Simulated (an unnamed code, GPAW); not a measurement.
## MgI2 (model structure): what the settings do to the optical spectrum

Settings are changed, step by step, from a base run on MgI2 (model structure). The cell was made here by substitution or stacking, whether or not such a phase is known. The cell is first relaxed with the unnamed code.

Program: GPAW 26.7.0. Level of theory: DFT, revPBE, plane-wave PAW (GPAW data sets), scalar-relativistic, RPA, optical limit. Results are calculated unless marked as measured.

Report form: the programs' logs are mostly left out.

### Step 1. Set-up

The cell holds 3 atoms: 2 I and 1 Mg. Cell: a = 4.323 Å, b = 4.323 Å, c = 30.600 Å, α = 90.0°, β = 90.0°, γ = 60.0°. All Cd replaced by Mg in a single layer of CdI2. Vacuum lies along c. The height across the vacuum is the one that the program set for its solve, not the one typed.

### Step 2. Relaxation

Spectra hang on bond lengths, so the cell is first brought to its minimum.

This step: DFT, revPBE, plane-wave PAW, default files, scalar-relativistic, relaxation (unnamed code).

input.yaml reads:

```yaml
crystal:
  lattice:
    - [4.3230586217, 0.0, 0.0]
    - [2.1615293109, 3.7438785885, 0.0]
    - [0.0, 0.0, 19.42214369]
  atoms:
    - { symbol: I, position: [0.6666666667, 0.6666666667, 0.41246465] }
    - { symbol: I, position: [0.3333333333, 0.3333333333, 0.58753535] }
    - { symbol: Mg, position: [0.0, 0.0, 0.5] }
  periodic: [true, true, false]
kpoints:
  mp_grid: { grid: [6, 6, 1] }
scf:
  occupations: { method: fermi_dirac, width: 0.05 }
hamiltonian:
  xc: revpbe
output:
  forces: true
  stress: true
relax:
  f_tol: 0.02
  max_steps: 50
  cell: {}
```

Launch:

```console
$ dft run input.yaml --threads 1 --pin off --max-ram 4096MiB --backend cpu --events-out ev --progress --plain --runs-dir out
```

Wall time 26 s (1 thread of Arm Neoverse V2, shared host); peak memory 0.56 GiB.

With the open boundary the program solves in a cell lengthened to 30.6 Å along the normal; volumes below are of that cell.

Relaxation path:

```
step  energy less that of the first step (eV)  largest force component (eV/Å)  volume (Å³)
   1                                   0.0000                          0.1770       495.27
   2                                  -0.0085                          0.0714       492.58
   3                                  -0.0116                          0.0086       489.10
   4                                  -0.0131                          0.0115       483.65
   5                                  -0.0132                          0.0001       482.75
  6*                                  -0.0130                          0.0001       482.75
```

Relaxation steps marked * repeat the geometry before them on a plane-wave basis chosen anew for their cell, so energy and pressure can jump there.

Forces are held to the 12 operations that the run works with; a distortion that breaks them can't arise in this run.

```
cell as run  before  after  change
      a (Å)   4.323  4.268  -1.3 %
      b (Å)   4.323  4.268  -1.3 %
```

The atoms that moved most (Å, along periodic axes as changes of fractional coordinates times the final cell, across vacuum about the mean position):

```
atom     dx     dy      dz  length
  I2  0.000  0.000  -0.024   0.024
  I1  0.000  0.000   0.024   0.024
```

Final coordinates:

```cif
data_structure
_symmetry_space_group_name_H-M 'P 1'
_symmetry_Int_Tables_number 1
_cell_length_a 4.2681
_cell_length_b 4.2681
_cell_length_c 30.6005
_cell_angle_alpha 90.000
_cell_angle_beta 90.000
_cell_angle_gamma 60.000
_cell_volume 482.75
loop_
_atom_site_label
_atom_site_type_symbol
_atom_site_fract_x
_atom_site_fract_y
_atom_site_fract_z
_atom_site_occupancy
I1 I 0.66667 0.66667 0.26256 1
I2 I 0.33333 0.33333 0.37214 1
Mg3 Mg 0.00000 0.00000 0.31735 1
```

The relaxation ends with a largest force component of 9.8e-5 eV/Å.

### Step 3. Ground state

First the ground state: is it a metal or has it a gap?

This step: DFT, revPBE, plane-wave PAW (GPAW data sets), scalar-relativistic, ground state (GPAW 26.7.0).

The cell differs from the one that the last finished run ended in (c 30.600 → 19.422 Å).

gs.py reads:

```python
from ase import Atoms
from ase.dft.bandgap import bandgap
from gpaw import GPAW, PW, FermiDirac

atoms = Atoms(['I', 'I', 'Mg'],
              cell=[[4.268060132859, -0.000000000029, 0.000000000000],
                    [2.134030066455, 3.696248499921, 0.000000000000],
                    [0.000000000000, 0.000000000000, 19.422143690000]],
              scaled_positions=[[0.666666666667, 0.666666666667, 0.413674923100],
                                [0.333333333333, 0.333333333333, 0.586325076900],
                                [0.000000000000, 0.000000000000, 0.500000000000]],
              pbc=[True, True, False])
atoms.calc = GPAW(mode=PW(500), xc='revPBE', kpts={'size': (6, 6, 1), 'gamma': True},
                  occupations=FermiDirac(0.05), maxiter=150, txt='gs.txt')
print('energy (eV)', atoms.get_potential_energy())
print('Fermi level (eV)', atoms.calc.get_fermi_level())
print('valence electrons', atoms.calc.get_number_of_electrons())
print('gap (eV)', bandgap(atoms.calc, output=None)[0])
print('direct gap (eV)', bandgap(atoms.calc, direct=True, output=None)[0])
atoms.calc.write('gs.gpw')
```

Launch:

```console
$ OMP_NUM_THREADS=1 python gs.py
```

This step gave:

| Item | Value |
| --- | --- |
| energy | -7.232 eV |
| Fermi energy | -1.317 eV |
| gap on the k-mesh | 3.775 eV |
| direct gap on the mesh | 4.025 eV |
| electrons | 24 |

There is a gap, 3.77 eV on this mesh (points off the mesh can give less), so no carriers' term is needed.

### Step 4. Bands for the response

The response needs many more empty bands than the density does.

This step: DFT, revPBE, plane-wave PAW (GPAW data sets), scalar-relativistic, bands at fixed density (GPAW 26.7.0).

nscf.py reads:

```python
from ase.dft.bandgap import bandgap
from gpaw import GPAW, FermiDirac

calc = GPAW('gs.gpw').fixed_density(kpts={'size': (18, 18, 1), 'gamma': True}, nbands=63, convergence={'bands': 57},
                                    occupations=FermiDirac(0.001), txt='nscf.txt')
print('gap (eV)', bandgap(calc, output=None)[0])
print('direct gap (eV)', bandgap(calc, direct=True, output=None)[0])
print('top band over the Fermi level (eV)', min(calc.get_eigenvalues(kpt=k)[56] for k in range(len(calc.get_ibz_k_points()))) - calc.get_fermi_level())
calc.write('full.gpw', mode='all')
```

Launch:

```console
$ OMP_NUM_THREADS=1 python nscf.py
```

### Step 5. Dielectric function, RPA

Transitions between filled and empty bands, summed over the zone, give the optical response, so mesh, band count and broadening shape it.

The induced potential is part of this response.

This step: DFT, revPBE, plane-wave PAW (GPAW data sets), scalar-relativistic, RPA, optical limit (GPAW 26.7.0).

df.py reads:

```python
from gpaw.response.df import DielectricFunction

df = DielectricFunction('full.gpw', frequencies={'type': 'nonlinear', 'domega0': 0.03, 'omega2': 8},
                        ecut=80,
                        eta=0.2,
                        nbands=57,
                        truncation='2D',
                        txt='df.txt')
for direction in ['x', 'z']:
    df.get_polarizability(xc='RPA', direction=direction, filename=f'df_{direction}.csv')
```

Launch:

```console
$ OMP_NUM_THREADS=1 python df.py
```

Numbers from this step:

* static polarisability along x: 1.525 Å
* strongest absorbance peak: 8.386 eV
* peak absorbance: 11.51 %

Values under the direct gap are tails of Lorentzian lines. Table of absorbance of the free sheet, E ∥ x by photon energy; read off at these points:

```
photon energy (eV)  absorbance of the free sheet, E ∥ x (%)
              0.00                                        0
              0.50                                  0.00224
              1.00                                  0.00939
              1.50                                   0.0229
              2.00                                   0.0461
              2.50                                   0.0863
              3.00                                    0.163
              3.50                                    0.350
              4.00                                     1.30
              4.50                                     2.87
              5.00                                     6.22
              5.50                                     7.67
              6.00                                     10.8
              6.07                                     11.0
              6.50                                     10.2
              7.00                                     9.90
              7.50                                     11.3
              8.00                                     11.2
              8.39                                     11.5
              8.50                                     11.4
              9.00                                     8.41
              9.50                                     6.37
             10.00                                     6.44
             10.50                                     6.31
             11.00                                     6.32
             11.50                                     5.80
             12.00                                     4.80
             12.50                                     4.58
             13.00                                     4.16
             13.50                                     3.49
             14.00                                     3.31
             14.50                                     3.36
             15.00                                     3.47
             15.50                                     3.27
```

The absorbance of the free sheet, E ∥ x has its highest peak at 8.39 eV. 

### Step 6. Broadening, 0.02 eV

Only the lines' width or shape changes, not the transitions.

Edit df.py of step 5 so:

```diff
@@ -4,3 +4,3 @@
                         ecut=80,
-                        eta=0.2,
+                        eta=0.02,
                         nbands=57,
@@ -8,3 +8,3 @@
                         txt='df.txt')
-for direction in ['x', 'z']:
+for direction in ['x']:
     df.get_polarizability(xc='RPA', direction=direction, filename=f'df_{direction}.csv')
```

Launch:

```console
$ OMP_NUM_THREADS=1 python df.py
```

Numbers from this step:

| Quantity | Value |
| --- | --- |
| static polarisability along x | 1.526 Å |

The sum runs over mesh points 0.09 Å⁻¹ apart with no interpolation, so peaks are partly noise of the mesh and static values carry its error.

The absorbance of the free sheet has structure finer than the step of the table below, so its rows give means over 0.5 eV, whole bins alone (the curve runs from 0 to 15.8 eV). Peaks (eV: height): base run 8.39: 11.5; broadening, 0.02 eV 5.27: 11.8, 5.97: 15.6, 6.55: 13.0, 6.82: 11.8, 7.44: 15.3, 8.03: 13.3, 8.45: 13.8.

The runs together. Table of absorbance of the free sheet by photon energy; means over each step:

```
photon energy (eV)  base run (%)  broadening, 0.02 eV (%)
               0.5       0.00245                   2.5e-4
               1.0       0.00966                   9.7e-4
               1.5        0.0233                  0.00234
               2.0        0.0468                  0.00470
               2.5        0.0877                  0.00884
               3.0         0.167                   0.0169
               3.5         0.372                   0.0393
               4.0          1.34                     1.09
               4.5          3.02                     2.61
               5.0          6.14                     6.92
               5.5          7.83                     7.80
               6.0          10.2                     12.0
               6.5          10.1                     10.1
               7.0          10.1                     9.95
               7.5          11.2                     12.2
               8.0          11.2                     11.6
               8.5          11.1                     12.3
               9.0          8.42                     8.20
               9.5          6.42                     5.56
              10.0          6.37                     6.45
              10.5          6.34                     6.18
              11.0          6.37                     6.46
              11.5          5.78                     5.94
              12.0          4.87                     4.56
              12.5          4.53                     4.45
              13.0          4.13                     4.11
              13.5          3.53                     3.18
              14.0          3.32                     3.13
              14.5          3.37                     3.22
              15.0          3.43                     3.46
              15.5          3.27                     3.15
```

The static polarisability hardly moves (1.525 to 1.526 Å).

### Step 7. Tetrahedron sum

Another way to do the sum over the zone.

Edit df.py of step 6 so:

```diff
@@ -4,5 +4,6 @@
                         ecut=80,
-                        eta=0.02,
+                        eta=0.2,
                         nbands=57,
                         truncation='2D',
+                        integrationmode='tetrahedron integration',
                         txt='df.txt')
```

Launch:

```console
$ OMP_NUM_THREADS=1 python df.py
```

Numbers from this step:

| Property | Result |
| --- | --- |
| static polarisability along x | 1.625 Å |
| strongest absorbance peak | 6.103 eV |
| peak absorbance | 12.16 % |

The tetrahedron sum gives smoother curves; where it departs from the point sum, at least one of the two isn't converged on this mesh.

The runs together. The absorbance of the free sheet by photon energy; read off at these points:

```
photon energy (eV)  base run (%)  tetrahedron sum (%)
              0.00             0                    0
              0.50       0.00224              0.00244
              1.00       0.00939               0.0102
              1.50        0.0229               0.0250
              2.00        0.0461               0.0504
              2.50        0.0863               0.0943
              3.00         0.163                0.177
              3.50         0.350                0.374
              4.00          1.30                 1.26
              4.50          2.87                 3.70
              5.00          6.22                 6.78
              5.50          7.67                 8.25
              6.00          10.8                 11.7
              6.07          11.0                 12.1
              6.12          11.0                 12.1
              6.50          10.2                 10.8
              7.00          9.90                 9.87
              7.50          11.3                 11.9
              8.00          11.2                 12.1
              8.39          11.5                 11.8
              8.50          11.4                 11.5
              9.00          8.41                 8.75
              9.50          6.37                 6.72
             10.00          6.44                 6.32
             10.50          6.31                 6.02
             11.00          6.32                 6.14
             11.50          5.80                 5.91
             12.00          4.80                 5.04
             12.50          4.58                 4.75
             13.00          4.16                 4.18
             13.50          3.49                 3.51
             14.00          3.31                 3.29
             14.50          3.36                 3.33
             15.00          3.47                 3.55
             15.50          3.27                 3.44
```

The static polarisability goes from 1.52 to 1.62 Å and the strongest peak, at 8.39 eV before, now lies at 6.10 eV.

### Step 8. One more variant

In this try the input is made faulty on purpose, to show what that does.

Edit df.py of step 7 so:

```diff
@@ -5,5 +5,4 @@
                         eta=0.2,
-                        nbands=57,
+                        nbands=117,
                         truncation='2D',
-                        integrationmode='tetrahedron integration',
                         txt='df.txt')
```

Launch:

```console
$ OMP_NUM_THREADS=1 python df.py
```

The run ended with an error.

The fault put into the input: more bands than the ground-state file holds.

The cure is to go back to the base run's input.

### Step 9. Local-field cutoff, 20 eV

Local fields come from the short-wavelength part of the response; the cutoff sets how many plane waves describe it.

df.py reads:

```python
from gpaw.response.df import DielectricFunction

df = DielectricFunction('full.gpw', frequencies={'type': 'nonlinear', 'domega0': 0.03, 'omega2': 8},
                        ecut=20,
                        eta=0.2,
                        nbands=57,
                        truncation='2D',
                        txt='df.txt')
for direction in ['z']:
    df.get_polarizability(xc='RPA', direction=direction, filename=f'df_{direction}.csv')
```

Launch:

```console
$ OMP_NUM_THREADS=1 python df.py
```

The local-field cutoff is low, so local fields may not be converged.

The runs together. The Im polarisability per area by photon energy; read off at these points:

```
photon energy (eV)  base run (Å)  local-field cutoff, 20 eV (Å)
                 0             0                              0
                 1        8.2e-4                         8.3e-4
                 2       0.00176                        0.00178
                 3       0.00306                        0.00311
                 4       0.00607                        0.00631
                 5        0.0291                         0.0316
                 6        0.0413                         0.0438
                 7        0.0683                         0.0697
                 8         0.116                          0.117
                 9         0.159                          0.152
                10         0.192                          0.192
                11         0.213                          0.211
                12         0.425                          0.421
                13         0.435                          0.432
                14         0.562                          0.561
                15         0.696                          0.709
```

### Step 10. Runs side by side

Missteps, static runs and runs along another axis are left out of this table.

Results by setting:

```
no.                                    run  static polarisability along x (Å)
  1               dielectric function, RPA                              1.525
  2  broadening, 0.02 eV (k not converged)                              1.526
  3                        tetrahedron sum                              1.625
```

### Step 11. What came out

```
static polarisability along x : 1.52 Å
strongest absorbance peak     : 8.39 eV
peak absorbance               : 11.5 %
```

The static polarisability, missteps apart, moves most in “tetrahedron sum” (+7 %). It changes by under 1 % in “broadening, 0.02 eV”. In the base run the highest peak of the absorbance is 11.5 % of normally incident light, at 8.39 eV (E ∥ x, up to 16 eV). Across the runs of step 10 the static polarisability along x runs from 1.52 Å (dielectric function, RPA) to 1.62 Å (tetrahedron sum). Excitons and phonon-assisted transitions are missing; revPBE gaps are as a rule too small, which pulls the onset down and the polarisability up. Spin-orbit coupling is left out although heavy atoms are present. The sum runs over mesh points, so small or evenly spaced maxima can still be ripples of the mesh. The curves end at 16 eV, about where the summed bands run out. GPAW gives the polarisability directly, with the Coulomb interaction cut off across the sheet.

[Machine, clock and banner lines and Python warnings are left out of the logs.]

[Logs are printed without paths, hosts, clocks, repeated set-up lines and the standing remarks that a program may print on its own settings, such as how far it seeks lower states.]

[Hosts, paths, dates, database ids (printed as entryN), source tags and the programs' standing remarks are cut or masked in the printed files.]
